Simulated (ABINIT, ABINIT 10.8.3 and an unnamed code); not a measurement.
**Do two plane-wave codes agree on CsHgF3 (Pm-3m)?**

Wanted: a cross-check of GW on CsHgF3 (Pm-3m) between programs and kinds of potentials.

Method: LDA and many-body steps on it, plane waves, in ABINIT 10.8.3 and the unnamed code.

This is a report of a sequence of runs, with most program output left out.

### Step 1. The structure

The structure is cubic, space group Pm-3m (No. 221). Conventional cell: a = 4.570 Å, b = 4.570 Å, c = 4.570 Å, α = 90.00°, β = 90.00°, γ = 90.00°. Nearest to Cs lie 12 F at 3.23 Å. Hg has 6 F at 2.29 Å nearest. F has 2 Hg at 2.29 Å and 4 Cs at 3.23 Å nearest. Farther neighbours and most contacts between anions are not listed.

The cell and positions come from the Crystallography Open Database and are kept as given unless a step says otherwise. Spin-orbit coupling is left out unless a step names it.

### Step 2. Empty states on the mesh, 2×2×2 mesh, 198 bands

This step: ABINIT 10.8.3; DFT, LDA, plane waves, norm-conserving pseudopotentials.

The sums over transitions need many empty states on a uniform mesh; this step solves for them.

File run.abi:

```
acell 3*1.0 Angstrom
rprim 
  4.570000000000 0.000000000000 0.000000000000
  0.000000000000 4.570000000000 0.000000000000
  0.000000000000 0.000000000000 4.570000000000
ntypat 3
znucl 55 80 9
natom 5
typat 1 2 3 3 3
xred 
  0.000000000000 0.000000000000 0.000000000000
  0.500000000000 0.500000000000 0.500000000000
  0.000000000000 0.500000000000 0.500000000000
  0.500000000000 0.000000000000 0.500000000000
  0.500000000000 0.500000000000 0.000000000000
pp_dirpath "pseudos"
pseudos "Cs.upf, Hg.upf, F.upf"
ecut 36
ngkpt 2 2 2
nshiftk 1
shiftk 0 0 0
kptopt 1
chksymbreak 0
iscf -2
irdden 1
istwfk *1
nband 198
nbdbuf 18
tolwfr 1e-09
nstep 60
prtvol 0
indata_prefix "in"
outdata_prefix "out"
tmpdata_prefix "tmp"
```

Run with:

```bash
$ OMP_NUM_THREADS=1 mpirun -n 4 abinit run.abi > log
```

Hardware: 4 MPI ranks of Arm Neoverse V1, shared host.

This step gave:

| Item | Value |
| --- | --- |
| gap | 0.4452 eV |
| k of the valence top | 0.5, 0.5, 0 |
| k of the conduction bottom | 0, 0, 0 |
| least direct gap | 2.582 eV |
| k points computed | 4 |
| lowest point of the top converged band, above the valence top | 70.9586 eV |

On this mesh the gap is 0.445 eV.

The density comes from a self-consistent run that is not shown.

### Step 3. Screening, 2×2×2 mesh, 88 bands, screening to 114.3 eV

The RPA dielectric matrix is built and inverted for each q.

This step: RPA screening on LDA, plane waves, norm-conserving pseudopotentials.

run.abi: that of step 2 with these lines changed.

```diff
@@ -23,10 +23,11 @@
 chksymbreak 0
-iscf -2
-irdden 1
 istwfk *1
-nband 198
-nbdbuf 18
-tolwfr 1e-09
-nstep 60
-prtvol 0
+occopt 1
+irdwfk 1
+optdriver 3
+nband 88
+ecuteps 4.2
+inclvkb 2
+awtr 1
+symchi 1
 indata_prefix "in"
```

This step gave:

```yaml
eps_infinity_with_local_fields_on_this_mesh_along_the_program_s_q_direction: 3.357
the_same_without_local_fields: 3.603
plasma_frequency: 26.88 eV
plane_waves_in_the_screening_matrix: 251
```

Local fields lower ε∞ by 7 %. On a Γ-centred mesh this coarse the value itself is usually too large, while a short band sum pulls it down.

### Step 4. ABINIT, norm-conserving, Godby-Needs plasmon pole

The self-energy is evaluated for the states that the input lists, and the levels follow from it, in one-shot runs by the linearised quasiparticle equation.

This step: G0W0 on LDA, plane waves, norm-conserving pseudopotentials.

run.abi: that of step 3 with these lines changed.

```diff
@@ -26,8 +26,17 @@
 irdwfk 1
-optdriver 3
+optdriver 4
 nband 88
+gwcalctyp 0
+ecutsigx 36
+symsigma 1
+nkptgw 2
+kptgw 
+  0.5000000000 0.5000000000 0.0000000000
+  0.0000000000 0.0000000000 0.0000000000
+bdgw 
+  23 27
+  23 28
 ecuteps 4.2
-inclvkb 2
-awtr 1
-symchi 1
+irdscr 1
+ppmodel 1
 indata_prefix "in"
```

This step gave:

* G0W0 gap on the points computed: 2.372 eV
* starting gap on the mesh: 0.4452 eV
* k of the valence top: 0.5, 0.5, 0
* k of the conduction bottom: 0, 0, 0
* Z at the valence top: 0.791
* Z at the conduction bottom: 0.841
* least direct G0W0 gap on the computed points: 5.122 eV

The gap on the mesh goes from 0.45 eV to 2.37 eV, a correction of +1.93 eV.

### Step 5. Screening, 2×2×2 mesh, 88 bands, screening to 114.3 eV

This step: RPA screening on LDA, plane waves, norm-conserving pseudopotentials.

run.abi: that of step 4 with these lines changed.

```diff
@@ -26,17 +26,14 @@
 irdwfk 1
-optdriver 4
+optdriver 3
 nband 88
-gwcalctyp 0
-ecutsigx 36
-symsigma 1
-nkptgw 2
-kptgw 
-  0.5000000000 0.5000000000 0.0000000000
-  0.0000000000 0.0000000000 0.0000000000
-bdgw 
-  23 27
-  23 28
 ecuteps 4.2
-irdscr 1
-ppmodel 1
+inclvkb 2
+awtr 1
+symchi 1
+gwcalctyp 2
+nfreqre 16
+freqremax 40 eV
+nfreqim 8
+spmeth 1
+nomegasf 120
 indata_prefix "in"
```

This step gave:

```yaml
eps_infinity_with_local_fields_on_this_mesh_along_the_program_s_q_direction: 3.412
the_same_without_local_fields: 3.660
plasma_frequency: 26.88 eV
plane_waves_in_the_screening_matrix: 251
```

### Step 6. ABINIT, norm-conserving, contour deformation

This step: G0W0 on LDA, plane waves, norm-conserving pseudopotentials.

run.abi: that of step 5 with these lines changed.

```diff
@@ -26,14 +26,16 @@
 irdwfk 1
-optdriver 3
+optdriver 4
 nband 88
+gwcalctyp 2
+ecutsigx 36
+symsigma 1
+nkptgw 2
+kptgw 
+  0.5000000000 0.5000000000 0.0000000000
+  0.0000000000 0.0000000000 0.0000000000
+bdgw 
+  23 27
+  23 28
 ecuteps 4.2
-inclvkb 2
-awtr 1
-symchi 1
-gwcalctyp 2
-nfreqre 16
-freqremax 40 eV
-nfreqim 8
-spmeth 1
-nomegasf 120
+irdscr 1
 indata_prefix "in"
```

This step gave:

| Property | Result |
| --- | --- |
| G0W0 gap on the points computed | 2.240 eV |
| starting gap on the mesh | 0.4452 eV |
| k of the valence top | 0.5, 0.5, 0 |
| k of the conduction bottom | 0, 0, 0 |
| Z at the valence top | 0.703 |
| Z at the conduction bottom | 0.789 |
| least direct G0W0 gap on the computed points | 4.897 eV |

Against G0W0 in ABINIT (2×2×2 mesh, 88 bands, screening to 114.3 eV, Godby-Needs plasmon pole), the gap moves by −0.132 eV.

### Step 7. The unnamed code, norm-conserving, Godby-Needs plasmon pole

This step: unnamed code; G0W0 on LDA, plane waves, norm-conserving pseudopotentials.

G0W0 replaces the xc potential by the self-energy, built once from these orbitals. Only a window of levels is corrected, while the sums run over the empty bands that the input names.

File input.yaml:

```yaml
crystal:
  lattice:
    - [4.57, 0.0, 0.0]
    - [0.0, 4.57, 0.0]
    - [0.0, 0.0, 4.57]
  atoms:
    - { symbol: Cs, position: [0.0, 0.0, 0.0] }
    - { symbol: Hg, position: [0.5, 0.5, 0.5] }
    - { symbol: F, position: [0.0, 0.5, 0.5] }
    - { symbol: F, position: [0.5, 0.0, 0.5] }
    - { symbol: F, position: [0.5, 0.5, 0.0] }
kpoints:
  mp_grid: { grid: [2, 2, 2] }
hamiltonian:
  xc: lda
  pseudopotentials: { kind: nc, accuracy: standard }
scf:
  occupations: { method: fixed }
gw:
  n_empty_bands: 63
  ecut_chi: 114.29
  qp_bands: [v2, c2]
  qp_kpoints: [[0.5, 0.5, 0.0], [0.0, 0.0, 0.0]]
  screening: { model: godby_needs }
  pair_densities: pseudo
  plasmon_pole_fit_frequency: 26.8762
basis:
  ecutwfc: 979.61
```

Run with:

```bash
$ dft run input.yaml --threads 4 --pin off --max-ram 7372MiB --backend cpu --events-out ev --progress --plain --runs-dir out
```

The job ended after 3.9 s (4 threads; peak memory 0.56 GiB; 14 s of CPU time).

This step gave:

```
G0W0 gap on the points computed : 2.430 eV
starting gap on the mesh        : 0.4529 eV
Z at the valence top            : 0.7835
Z at the conduction bottom      : 0.8344
k of the valence top            : 0, -0.5, -0.5
k of the conduction bottom      : 0, 0, 0
gap by the linearised equation  : 2.441 eV
```

Against G0W0 in ABINIT (2×2×2 mesh, 88 bands, screening to 114.3 eV, Godby-Needs plasmon pole), the gap moves by +0.058 eV.

### Step 8. The unnamed code, PAW, contour deformation

This step: G0W0 on LDA, plane waves, PAW.

input.yaml, the sections that differ from step 7:

```yaml
hamiltonian:
  xc: lda
gw:
  n_empty_bands: 63
  ecut_chi: 114.29
  qp_bands: [v2, c2]
  qp_kpoints: [[0.5, 0.5, 0.0], [0.0, 0.0, 0.0]]
  screening: { model: contour_deformation }
# crystal, kpoints, scf: as in step 7
# basis: removed
```

Elapsed: 2.6 s, on 4 threads; peak memory 0.39 GiB; 8.3 s of CPU time.

This step gave:

* G0W0 gap on the points computed: 2.339 eV
* starting gap on the mesh: 0.4494 eV
* Z at the valence top: 0.7164
* Z at the conduction bottom: 0.7882
* k of the valence top: 0, -0.5, -0.5
* k of the conduction bottom: 0, 0, 0
* gap by the linearised equation: 2.430 eV

Against G0W0 in ABINIT (2×2×2 mesh, 88 bands, screening to 114.3 eV, contour deformation), the gap moves by +0.099 eV.

### Step 9. The unnamed code, norm-conserving, contour deformation

This step: G0W0 on LDA, plane waves, norm-conserving pseudopotentials.

input.yaml: that of step 8 with these lines changed.

```diff
@@ -15,2 +15,3 @@
   xc: lda
+  pseudopotentials: { kind: nc, accuracy: standard }
 scf:
@@ -23 +24,4 @@
   screening: { model: contour_deformation }
+  pair_densities: pseudo
+basis:
+  ecutwfc: 979.61
```

The job ended after 4.2 s (4 threads; peak memory 0.56 GiB).

Numbers from this step:

```yaml
g0w0_gap_on_the_points_computed: 2.290 eV
starting_gap_on_the_mesh: 0.4529 eV
k_of_the_valence_top: 0, -0.5, -0.5
k_of_the_conduction_bottom: 0, 0, 0
gap_by_the_linearised_equation: 2.355 eV
```

Against G0W0 in ABINIT (2×2×2 mesh, 88 bands, screening to 114.3 eV, contour deformation), the gap moves by +0.050 eV.

### Step 10. The runs together

Times are wall times on the hardware named with each run, good to a factor of about two.

| run | mesh | bands | screening cutoff (eV) | DFT gap (eV) | gap on the mesh (eV) | direct (eV) | ε∞ used | time |
| --- | --- | --- | --- | --- | --- | --- | --- | --- |
| ABINIT, norm-conserving, Godby-Needs plasmon pole | 2×2×2 | 88 | 114.3 | 0.445 | 2.372 | 5.122 | 3.36 | - |
| ABINIT, norm-conserving, contour deformation | 2×2×2 | 88 | 114.3 | 0.445 | 2.240 | 4.897 | 3.41 | - |
| unnamed code, norm-conserving, Godby-Needs plasmon pole | 2×2×2 | 88 | 114.29 | 0.453 | 2.430 | - | 3.38 | 3.9 s |
| unnamed code, PAW, contour deformation | 2×2×2 | 88 | 114.29 | 0.449 | 2.339 | - | 3.38 | 2.6 s |
| unnamed code, norm-conserving, contour deformation | 2×2×2 | 88 | 114.29 | 0.453 | 2.290 | - | 3.38 | 4.2 s |

### Step 11. Summary of results

* ABINIT, norm-conserving, Godby-Needs plasmon pole: 2.372 eV
* ABINIT, norm-conserving, contour deformation: 2.240 eV
* the unnamed code, norm-conserving, Godby-Needs plasmon pole: 2.430 eV
* the unnamed code, PAW, contour deformation: 2.339 eV
* the unnamed code, norm-conserving, contour deformation: 2.290 eV
* known limits: not at the basis limit; d shell near the gap, gap tends to lie low; no spin-orbit coupling; coarse k mesh

In words: unnamed code, norm-conserving, Godby-Needs plasmon pole lies +0.058 eV from ABINIT, norm-conserving, Godby-Needs plasmon pole; the starts differ by +0.008 eV and the shifts by +0.051 eV. The unnamed code solves the quasiparticle equation for its root while ABINIT linearises it; linearised, the unnamed code gives 2.441 eV, +0.069 eV from ABINIT. The unnamed code, PAW, contour deformation lies +0.099 eV from ABINIT, norm-conserving, contour deformation; the starts differ by +0.004 eV and the shifts by +0.095 eV. The unnamed code solves the quasiparticle equation for its root while ABINIT linearises it; linearised, the unnamed code gives 2.430 eV, +0.190 eV from ABINIT. The unnamed code, norm-conserving, contour deformation lies +0.050 eV from ABINIT, norm-conserving, contour deformation; the starts differ by +0.008 eV and the shifts by +0.042 eV. The unnamed code solves the quasiparticle equation for its root while ABINIT linearises it; linearised, the unnamed code gives 2.355 eV, +0.115 eV from ABINIT. Rows with PAW differ in potentials and in the treatment of core-valence exchange; only pairs with norm-conserving files and the same frequency model test the programs themselves. The unnamed code builds its density on the GW mesh itself and its time holds the whole chain; ABINIT read a density from a denser mesh. Bands and cutoff are finite, so the gap is not at the basis limit. The miss can reach some tenths of an eV and take either sign; the mesh is an error of its own. In the G0W0 runs levels were corrected at 2 k points alone, so a gap called «on the mesh» is the least over those, and an edge elsewhere would be missed. The 2×2×2 mesh is coarse for this cell (its supercell is 9 Å along the shortest edge). The RPA ε∞ on it, from the LDA start, is 3.38; such meshes misread the long-range screening, most where the gap is narrow. This is the ideal cubic cell; many perovskites, halides above all, are cubic only on average, and local tilts or off-centring can widen the gap. A d shell, filled or nearly so, lies near the gap. One-shot GW converges very slowly in bands there, not always from below, and on a semilocal start the gap tends to come out low; starts rich in exact exchange can overshoot instead. The many-body steps are scalar-relativistic: spin-orbit coupling is not in them.

[Paths, hosts, dates, memory and timing lines, banners, echoed tables and standing remarks are left out of the program output.]

[Logs are printed without paths, hosts, clocks, repeated set-up lines and the standing remarks that a program may print on its own settings, such as how far it seeks lower states.]

[Runs of the session that timed out or met a known fault of the program may be left out.]

[Hosts, paths, dates, database ids (printed as entryN), source tags and the programs' standing remarks are cut or masked in the printed files.]

[G0W0 gaps are taken among the corrected bands and points alone; a level outside them can change the order at an edge.]

[Where the unnamed code stands beside ABINIT at settings called matched, ABINIT's density can come from a denser mesh and the files from another edition; pairs whose starting gaps differed by over 0.03 eV were left out, so agreement reads better than it is.]
